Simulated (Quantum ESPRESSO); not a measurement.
# LiBr (Fm-3m): phonons against volume, part 3 of 8

Wanted: mode Grüneisen parameters of LiBr and a free-energy fit over volumes.

What experiment has found for this phase:
- volume expansion coefficient 149.4 1e-6/K and heat capacity C_P per formula unit 48.9 J/mol/K near room temperature (given in “High-Throughput Prediction of Finite-Temperature Properties using the Quasi-Harmonic Approximation”, 2016, arXiv:1603.06924)
- volume expansion coefficient 146.7 1e-6/K near room temperature (given in “Descriptors for thermal expansion in solids”, 2017, arXiv:1701.03966)

Quantum ESPRESSO 7.5; DFT LDA, scalar-relativistic, plane waves, GBRV ultrasoft pseudopotentials.

So far. Step 2 (A first coarse run): The start is under -2.8 GPa at this level and looks like an insulator or semiconductor on this mesh. Step 3 (Relaxation): After the last step pw.x solved the final cell once more on a basis chosen for it, which moves the energy without moving the atoms.

### 4. Ground state at this cell

A tight ground state at this cell gives the energy of this member; its pressure is the stress at this cutoff, which can carry an offset from the finite basis.

scf.in

```
 &control
    calculation='scf',
    prefix='x',
    outdir='./tmp',
    pseudo_dir='./pseudo',
    tprnfor=.true.,
    tstress=.true.,
 /
 &system
    ibrav=0,
    nat=2,
    ntyp=2,
    ecutwfc=45.0,
    ecutrho=270.0,
    occupations='fixed',
    nbnd=7,
 /
 &electrons
    conv_thr=1.0d-12,
    mixing_beta=0.7,
    electron_maxstep=100,
 /
ATOMIC_SPECIES
 Li      6.9400  Li.upf
 Br     79.9040  Br.upf
CELL_PARAMETERS angstrom
     0.000000000    2.655046895    2.655046895
     2.655046895    0.000000000    2.655046895
     2.655046895    2.655046895    0.000000000
ATOMIC_POSITIONS crystal
 Li     0.000000000   0.000000000   0.000000000
 Br     0.500000000   0.500000000   0.500000000
K_POINTS automatic
 8 8 8 0 0 0
```

Started as:

```console
OMP_NUM_THREADS=1 mpirun -n 8 pw.x -nk 8 -in scf.in > scf.out
```

What it wrote:

```text
[banner, memory and clock lines left out]
Program PWSCF v.7.5

     Message from routine setup:
     using ibrav=0 with symmetry is DISCOURAGED, use correct ibrav instead

     G-vector sticks info

     bravais-lattice index     =            0
     lattice parameter (alat)  =       7.0955  a.u.
     unit-cell volume          =     252.6057 (a.u.)^3
     number of atoms/cell      =            2
     number of atomic types    =            2
     number of electrons       =        10.00
     number of Kohn-Sham states=            7
     kinetic-energy cutoff     =      45.0000  Ry
     charge density cutoff     =     270.0000  Ry
     scf convergence threshold =      1.0E-12
     mixing beta               =       0.7000
     number of iterations used =            8  plain     mixing
     Exchange-correlation=  SLA  PZ   NOGX NOGC
                           (   1   1   0   0   0   0   0)

     celldm(1)=   7.095550  celldm(2)=   0.000000  celldm(3)=   0.000000
     celldm(4)=   0.000000  celldm(5)=   0.000000  celldm(6)=   0.000000

     crystal axes: (cart. coord. in units of alat)
               a(1) = (   0.000000   0.707107   0.707107 )
               a(2) = (   0.707107   0.000000   0.707107 )
               a(3) = (   0.707107   0.707107   0.000000 )

     reciprocal axes: (cart. coord. in units 2 pi/alat)
               b(1) = ( -0.707107  0.707107  0.707107 )
               b(2) = (  0.707107 -0.707107  0.707107 )
               b(3) = (  0.707107  0.707107 -0.707107 )

     PseudoPot. # 1 for Li read from file:
     ./pseudo/Li.upf
     Pseudo is Ultrasoft, Zval =  3.0
     Using radial grid of  751 points,  5 beta functions with:
                l(1) =   0
                l(2) =   0
                l(3) =   0
                l(4) =   1
                l(5) =   1
     Q(r) pseudized with 10 coefficients,  rinner =    1.150   1.150   1.150

     PseudoPot. # 2 for Br read from file:
     ./pseudo/Br.upf
     Pseudo is Ultrasoft + core correction, Zval =  7.0
     Using radial grid of  879 points,  6 beta functions with:
                l(1) =   0
                l(2) =   0
                l(3) =   1
                l(4) =   1
                l(5) =   2
                l(6) =   2
     Q(r) pseudized with  8 coefficients,  rinner =    1.100   1.100   1.100
                                                       1.100   1.100

     atomic species   valence    mass     pseudopotential
     Li                3.00     6.94000     Li( 1.00)
     Br                7.00    79.90400     Br( 1.00)

     48 Sym. Ops., with inversion, found

   Cartesian axes

     site n.     atom                  positions (alat units)
         1        Li     tau(   1) = (   0.0000000   0.0000000   0.0000000  )
         2        Br     tau(   2) = (   0.7071068   0.7071068   0.7071068  )

     number of k points=    29
                       cart. coord. in units 2pi/alat
        k(    1) = (   0.0000000   0.0000000   0.0000000), wk =   0.0039062
        k(    2) = (   0.0883883   0.0883883  -0.0883883), wk =   0.0312500
        k(    3) = (   0.1767767   0.1767767  -0.1767767), wk =   0.0312500
        k(    4) = (   0.2651650   0.2651650  -0.2651650), wk =   0.0312500
        k(    5) = (  -0.3535534  -0.3535534   0.3535534), wk =   0.0156250
        k(    6) = (   0.1767767   0.0000000   0.0000000), wk =   0.0234375
        k(    7) = (   0.2651650   0.0883883  -0.0883883), wk =   0.0937500
        k(    8) = (   0.3535534   0.1767767  -0.1767767), wk =   0.0937500
        k(    9) = (  -0.2651650  -0.4419417   0.4419417), wk =   0.0937500
        k(   10) = (  -0.1767767  -0.3535534   0.3535534), wk =   0.0937500
        k(   11) = (  -0.0883883  -0.2651650   0.2651650), wk =   0.0937500
        k(   12) = (   0.0000000  -0.1767767   0.1767767), wk =   0.0468750
        k(   13) = (   0.3535534   0.0000000   0.0000000), wk =   0.0234375
        k(   14) = (   0.4419417   0.0883883  -0.0883883), wk =   0.0937500
        k(   15) = (  -0.1767767  -0.5303301   0.5303301), wk =   0.0937500
        k(   16) = (  -0.0883883  -0.4419417   0.4419417), wk =   0.0937500
[...]
k(   22) = (   0.3535534   0.1767767   0.0000000), wk =   0.0937500
        k(   23) = (  -0.2651650  -0.4419417   0.6187184), wk =   0.1875000
        k(   24) = (  -0.1767767  -0.3535534   0.5303301), wk =   0.0937500
        k(   25) = (  -0.1767767  -0.5303301   0.7071068), wk =   0.0937500
        k(   26) = (  -0.0883883  -0.4419417   0.6187184), wk =   0.1875000
        k(   27) = (   0.0000000  -0.3535534   0.5303301), wk =   0.0937500
        k(   28) = (  -0.7071068   0.1767767  -0.0000000), wk =   0.0468750
        k(   29) = (  -0.7071068   0.3535534   0.0000000), wk =   0.0234375

     Dense  grid:    18907 G-vectors     FFT dimensions: (  40,  40,  40)

     Smooth grid:    10369 G-vectors     FFT dimensions: (  32,  32,  32)

     Initial potential from superposition of free atoms

     starting charge       9.5492, renormalised to      10.0000
     Starting wfcs are    9 randomized atomic wfcs

     per-process dynamical memory:    20.0 Mb

     Self-consistent Calculation

     iteration #  1     ecut=    45.00 Ry     beta= 0.70
     Davidson diagonalization with overlap
     ethr =  1.00E-02,  avg # of iterations =  3.5

     Threshold (ethr) on eigenvalues was too large:
     Diagonalizing with lowered threshold

     Davidson diagonalization with overlap
     ethr =  1.73E-04,  avg # of iterations =  3.8

     total energy              =     -61.08656498 Ry
     estimated scf accuracy    <       0.01879665 Ry

     iteration #  2     ecut=    45.00 Ry     beta= 0.70
     Davidson diagonalization with overlap
     ethr =  1.88E-04,  avg # of iterations =  1.9

     total energy              =     -61.08787374 Ry
     estimated scf accuracy    <       0.00077402 Ry

     iteration #  3     ecut=    45.00 Ry     beta= 0.70
     Davidson diagonalization with overlap
     ethr =  7.74E-06,  avg # of iterations =  4.9

     total energy              =     -61.08809525 Ry
     estimated scf accuracy    <       0.00001536 Ry

     iteration #  4     ecut=    45.00 Ry     beta= 0.70
     Davidson diagonalization with overlap
     ethr =  1.54E-07,  avg # of iterations =  3.7

     total energy              =     -61.08810218 Ry
     estimated scf accuracy    <       0.00000122 Ry

     iteration #  5     ecut=    45.00 Ry     beta= 0.70
     Davidson diagonalization with overlap
     ethr =  1.22E-08,  avg # of iterations =  3.3

     total energy              =     -61.08810254 Ry
     estimated scf accuracy    <       0.00000001 Ry

     iteration #  6     ecut=    45.00 Ry     beta= 0.70
     Davidson diagonalization with overlap
     ethr =  1.24E-10,  avg # of iterations =  6.0

     total energy              =     -61.08810258 Ry
     estimated scf accuracy    <          7.9E-10 Ry

     iteration #  7     ecut=    45.00 Ry     beta= 0.70
     Davidson diagonalization with overlap
     ethr =  7.88E-12,  avg # of iterations =  3.7

     total energy              =     -61.08810258 Ry
     estimated scf accuracy    <          1.0E-10 Ry

     iteration #  8     ecut=    45.00 Ry     beta= 0.70
     Davidson diagonalization with overlap
     ethr =  1.03E-12,  avg # of iterations =  2.9

     total energy              =     -61.08810258 Ry
     estimated scf accuracy    <          7.9E-12 Ry

     iteration #  9     ecut=    45.00 Ry     beta= 0.70
     Davidson diagonalization with overlap
     ethr =  1.00E-13,  avg # of iterations =  3.2

     total energy              =     -61.08810258 Ry
     estimated scf accuracy    <          1.1E-12 Ry

     iteration # 10     ecut=    45.00 Ry     beta= 0.70
     Davidson diagonalization with overlap
     ethr =  1.00E-13,  avg # of iterations =  1.0

     End of self-consistent calculation

          k = 0.0000 0.0000 0.0000 (  1243 PWs)   bands (ev):

   -40.4588 -11.1687   2.7179   2.7179   2.7179   7.8645  13.1778

          k = 0.0884 0.0884-0.0884 (  1291 PWs)   bands (ev):

   -40.4585 -11.0884   2.0199   2.6662   2.6662   8.4103  12.4438

          k = 0.1768 0.1768-0.1768 (  1305 PWs)   bands (ev):

   -40.4577 -10.8827   0.7337   2.5500   2.5500   8.7066  11.8218

          k = 0.2652 0.2652-0.2652 (  1287 PWs)   bands (ev):

   -40.4569 -10.6573  -0.3009   2.4448   2.4448   8.3203  10.9339

          k =-0.3536-0.3536 0.3536 (  1308 PWs)   bands (ev):

   -40.4566 -10.5570  -0.6908   2.4041   2.4041   8.1209  10.6282

          k = 0.1768 0.0000 0.0000 (  1299 PWs)   bands (ev):

   -40.4584 -11.0607   2.0909   2.4755   2.4755   8.7438  12.5125

          k = 0.2652 0.0884-0.0884 (  1300 PWs)   bands (ev):

   -40.4577 -10.8940   1.0828   2.2699   2.3535   9.4353  11.3498

          k = 0.3536 0.1768-0.1768 (  1292 PWs)   bands (ev):

   -40.4570 -10.6695   0.0223   2.1184   2.1655   9.1888  10.6802

          k =-0.2652-0.4419 0.4419 (  1282 PWs)   bands (ev):

   -40.4565 -10.5214  -0.5482   1.8673   2.2120   8.8504  10.5563

          k =-0.1768-0.3536 0.3536 (  1285 PWs)   bands (ev):

   -40.4566 -10.5561  -0.4117   1.7470   2.3848   8.8716  10.9624

          k =-0.0884-0.2652 0.2652 (  1295 PWs)   bands (ev):

   -40.4572 -10.7473   0.3649   1.8377   2.5943   9.1840  11.3159

          k = 0.0000-0.1768 0.1768 (  1303 PWs)   bands (ev):

   -40.4580 -10.9649   1.3839   2.1938   2.7166   9.0321  11.8397

          k = 0.3536 0.0000 0.0000 (  1299 PWs)   bands (ev):

   -40.4573 -10.7758   0.8324   1.9542   1.9542  10.1359  11.1565

          k = 0.4419 0.0884-0.0884 (  1287 PWs)   bands (ev):

   -40.4567 -10.5853   0.1224   1.6017   1.7741   9.7313  10.5888

          k =-0.1768-0.5303 0.5303 (  1287 PWs)   bands (ev):

   -40.4562 -10.4317  -0.3094   1.0756   1.8062   9.3967  11.2022

          k =-0.0884-0.4419 0.4419 (  1285 PWs)   bands (ev):

   -40.4562 -10.4187  -0.2198   0.6870   2.0383   9.3587  11.7194

          k = 0.0000-0.3536 0.3536 (  1304 PWs)   bands (ev):

[...]
k = 0.5303-0.0000 0.0000 (  1282 PWs)   bands (ev):

[...]
k =-0.0884-0.6187 0.6187 (  1291 PWs)   bands (ev):

[...]
k = 0.0000-0.5303 0.5303 (  1288 PWs)   bands (ev):

[...]
k =-0.7071 0.0000 0.0000 (  1298 PWs)   bands (ev):

[...]
k = 0.3536 0.1768 0.0000 (  1291 PWs)   bands (ev):

   -40.4571 -10.7140   0.4986   1.6022   2.2857  10.1247  10.7809

          k =-0.2652-0.4419 0.6187 (  1286 PWs)   bands (ev):

   -40.4565 -10.5196  -0.1152   1.1785   2.0849   9.8979  10.5870

          k =-0.1768-0.3536 0.5303 (  1272 PWs)   bands (ev):

   -40.4562 -10.4341  -0.3842   1.0646   1.9719   9.6979  10.5680

          k =-0.1768-0.5303 0.7071 (  1289 PWs)   bands (ev):

   -40.4562 -10.4294  -0.2230   1.0995   1.6132   9.7609  10.5611

          k =-0.0884-0.4419 0.6187 (  1280 PWs)   bands (ev):

   -40.4560 -10.3414  -0.2167   0.5445   1.5595   9.8894  11.5057

          k = 0.0000-0.3536 0.5303 (  1280 PWs)   bands (ev):

   -40.4561 -10.3808   0.0360   0.3202   1.7780  10.0760  11.2060

          k =-0.7071 0.1768-0.0000 (  1290 PWs)   bands (ev):

   -40.4559 -10.2991  -0.5251   0.9107   1.3375   9.4966  10.3182

          k =-0.7071 0.3536 0.0000 (  1256 PWs)   bands (ev):

   -40.4559 -10.3032   0.1079   0.1079   1.3468  10.9639  11.2467

     highest occupied, lowest unoccupied level (ev):     2.7179    7.8645

!    total energy              =     -61.08810258 Ry
     estimated scf accuracy    <          5.9E-16 Ry

     The total energy is the sum of the following terms:
     one-electron contribution =      -7.00042617 Ry
     hartree contribution      =       6.12441362 Ry
     xc contribution           =     -29.15055611 Ry
     ewald contribution        =     -31.06153392 Ry

     convergence has been achieved in  10 iterations

     Forces acting on atoms (cartesian axes, Ry/au):

     atom    1 type  1   force =     0.00000000    0.00000000   -0.00000000
     atom    2 type  2   force =    -0.00000000    0.00000000    0.00000000

     Total force =     0.000000     Total SCF correction =     0.000000

     Computing stress (Cartesian axis) and pressure

          total   stress  (Ry/bohr**3)                   (kbar)     P=       -0.06
  -0.00000038   0.00000000   0.00000000           -0.06        0.00        0.00
   0.00000000  -0.00000038   0.00000000            0.00       -0.06        0.00
   0.00000000   0.00000000  -0.00000038            0.00        0.00       -0.06

     XML data file, charge density, pseudopotentials, collected wavefunctions
```

It took 3.6 s on 8 MPI ranks of Intel Xeon at 2.70GHz, shared host; 27 s of CPU time.

On a basis chosen for the relaxed cell the pressure is -0.0060 GPa, small enough for phonons.

(Part 3 of 8 ends here.)

[Logs are printed without paths, hosts, clocks, repeated set-up lines and the standing remarks that a program may print on its own settings, such as how far it seeks lower states.]

[Hosts, paths, dates, database ids (printed as entryN), source tags and the programs' standing remarks are cut or masked in the printed files.]

[A step with changed settings may run another functional than the one named; its input shows which.]

[Of the runs on displaced cells, only some may be shown.]
